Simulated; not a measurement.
# Magnetic state of GdGe from several starts, part 2 of 2

Aim: find out whether GdGe carries moments, and which collinear order costs least.

Plane-wave spin-polarised DFT; first run at LDA with U = 6 eV on Gd f; each input names its own settings.

So far, largest site moment (μB): step 2 (run 1 (ferro ++)) 7.14; step 3 (start 2: antiferro +−) 7.09; step 4 (order 3, typed as antiferro q=(1/2,1/2,0) +−−+) 7.14; step 5 (start 4: antiferro q=(0,0,1/2) +−+−) 7.13; step 6 (start 5: antiferro q=(1/2,1/2,0) +−+−) 7.09.

In doubt: couplings from runs with rigid moments are approximate, which bears on exchange couplings and what follows from them.

**7. Start 6: antiferro q=(0,1/2,0) +−−+**

Level of this step: LDA with U = 6 eV on Gd f; plane-wave spin-polarised DFT, collinear, default PAW files, self-consistent single point.

This order needs a doubled cell of 8 atoms.

This run holds the same structure in another cell (a 11.689 → 5.844 Å, b 4.293 → 11.689 Å, γ 68.4 → 136.9°).

Input file input.yaml:

```yaml
crystal:
  lattice:
    - [2.1467476083, -5.4358715567, 0.0]
    - [4.2934952166, 10.8717431134, 0.0]
    - [0.0, 0.0, 4.00180246]
  atoms:
    - { symbol: Gd, position: [0.14087884, 0.42956058, 0.25], spin: 7.0 }
    - { symbol: Gd, position: [0.14087884, 0.92956058, 0.25], spin: -7.0 }
    - { symbol: Gd, position: [0.85912116, 0.07043942, 0.75], spin: -7.0 }
    - { symbol: Gd, position: [0.85912116, 0.57043942, 0.75], spin: 7.0 }
    - { symbol: Ge, position: [0.41955526, 0.29022237, 0.25] }
    - { symbol: Ge, position: [0.41955526, 0.79022237, 0.25] }
    - { symbol: Ge, position: [0.58044474, 0.20977763, 0.75] }
    - { symbol: Ge, position: [0.58044474, 0.70977763, 0.75] }
magnetization:
  spin_polarized: true
kpoints:
  mp_grid: { grid: [8, 4, 8] }
hamiltonian:
  xc: lda
  hubbard: { sites: [{ species: Gd, l: f, u_eff: 6.0 }] }
scf:
  occupations: { method: fermi_dirac, width: 0.05 }
  lower_state_search: "off"
checkpoint:
  write: ground.run
  compress: false
  write_wavefunctions: false
  write_every: 100000
```

Command:

```bash
$ dft run input.yaml --threads 2 --pin off --max-ram 5120MiB --backend cpu --events-out ev --progress --plain --runs-dir out
```

Numbers of over 12 decimals in the logs are rounded to 6 here.

The program printed:

```text
[...]
Crystal: 8 atoms, lattice volume = 186.795 Å³
Basis set: ecut = 420 eV, 3671 PW (Γ)
Bands: 94, of which v1, the nominal top of the filled ones, is band 64 counted from 1 (63 counted from 0)
Symmetry: 4 space group operations
[...]
k-points: 90 of 256
[...]
Starting moments: Σ|m| = 28 μB on 4 of 8 sites
[...]
Per-site moments (μB) at R_I (Å): [(7.114991, 1.240508), (-7.114991, 1.240508), (-7.114991, 1.240508), (7.114991, 1.240508), (-0.0026173, 1.096283), (0.0026173, 1.096283), (0.0026173, 1.096283), (-0.0026173, 1.096283)]
Free energy (F): -53376.894286 eV
[...]
Internal energy: -53376.852978 eV  (E = F + TS)
E sigma→0 (E₀):  -53376.873632 eV
Entropy (-TS):   -0.041308 eV (-5.163 meV/atom)
Fermi energy:    12.886391 eV
[...]
Occupation matrices written to <dir>
[key lines of the parts left out:]
SCF converged after 17 iterations
Magnetization: 0.0000 μB (64.0000 up, 64.0000 down)
```

Elapsed: 78 s, on 2 threads of Arm Neoverse V2, shared host; peak memory 2.4 GiB; 2.5 min of CPU time.

The run ends antiferromagnetic, with moments up to 7.11 μB, 2.98 meV an atom above the first run in free energy.

**8. The states side by side**

Lowest of the starts tried; no proof of the ground state. Ranking, by row:

```
                 typed order        final state  order kept  energy over the lowest (meV an atom)  energy (meV a magnetic atom)  largest moment (μB)  net moment (μB a cell)  atoms
  antiferro q=(0,0,1/2) +-+-  antiferromagnetic         yes                                     0                             0                7.131                       0      8
                    ferro ++      ferromagnetic         yes                                 0.284                         0.567                7.138                   14.69      4
antiferro q=(1/2,1/2,0) +--+  antiferromagnetic         yes                                 0.753                         1.506                7.137                       0      8
  antiferro q=(0,1/2,0) +--+  antiferromagnetic         yes                                 3.259                         6.518                7.115                       0      8
                antiferro +-  antiferromagnetic         yes                                  6.96                         13.92                7.094                       0      4
antiferro q=(1/2,1/2,0) +-+-  antiferromagnetic         yes                                 7.907                         15.81                7.088                       0      8
```

**9. Against a Heisenberg model**

Couplings from a run on the lowest state (rigid moments), the nearest shells, then any above a tenth of the largest J:

```
 pair  distance (Å)  mean J (meV)  range within the shell (meV)
Gd–Gd          3.66         0.677                          0.82
Gd–Gd          3.77          1.73                           1.0
Gd–Gd          4.00         -1.05                             0
Gd–Gd          4.29        -0.270                             0
Gd–Gd          5.64       -0.0950                         0.023
Gd–Gd          5.84        0.0362                             0
Gd–Gd          5.87         0.131                             0
Gd–Gd          6.74        -0.215                         0.025
Gd–Gd          8.06        -0.268                         0.024
```

With E = −Σ J e·e over ordered pairs, summed pair by pair out to 10.46 Å, the orders cost (meV a magnetic atom):

```
                 typed order  self-consistent  from the couplings
  antiferro q=(0,0,1/2) +-+-              0.0                 0.0
                    ferro ++              0.6                 1.4
antiferro q=(1/2,1/2,0) +--+              1.5                 4.2
  antiferro q=(0,1/2,0) +--+              6.5                 6.6
                antiferro +-             13.9                13.9
antiferro q=(1/2,1/2,0) +-+-             15.8                16.6
```

**10. Summary of results**

- lowest state found: antiferromagnetic (typed antiferro q=(0,0,1/2) +−+−)
- largest site moment in that state: 7.13 μB
- net moment a cell in that state: 0 μB
- next state: ferromagnetic, 0.567 meV a magnetic atom higher

In words: Of the runs that finished, the antiferromagnetic state from the start «antiferro q=(0,0,1/2) +−+−» lies lowest, with moments up to 7.13 μB, 0.57 meV a magnetic atom below the next, a ferromagnetic state. The two lowest states lie so close that the mesh, the functional or spin–orbit coupling could swap them. The moments on Gd change by no more than 1 % between the orders, so they keep their size. The couplings rank the orders as the self-consistent runs do; the largest miss is 2.66 meV, on an order at 1.51 meV. These are free energies at a smearing of 0.05 eV; extrapolated to zero width the step to the next state is 1.99 meV a magnetic atom.

What this leaves open: Only free energies at a smearing of 0.05 eV are compared; with states at the Fermi level the differences shift at zero width. Only 6 distinct end states were reached, which is no proof of the ground state: further patterns and wavevectors are not in the ranking. The cell is a computed entry of a database, at its computed volume; whether it is the phase that this substance takes at low temperature was not checked, so the results belong to this structure alone. The program's own search for lower states was off in the run that this rests on. The 4f shell is half filled, so it carries no orbital moment to first order.

[Logs and program files are shortened in this print: banners, set-up blocks, solver, clock and traceback lines can be left out without a mark of their own.]

[Logs are printed without paths, hosts, clocks, repeated set-up lines and the standing remarks that a program may print on its own settings, such as how far it seeks lower states.]

[Hosts, paths, dates, database ids (printed as entryN), source tags and the programs' standing remarks are cut or masked in the printed files.]

[Where a cell is said to come from a database of computed structures, the database is the Materials Project.]
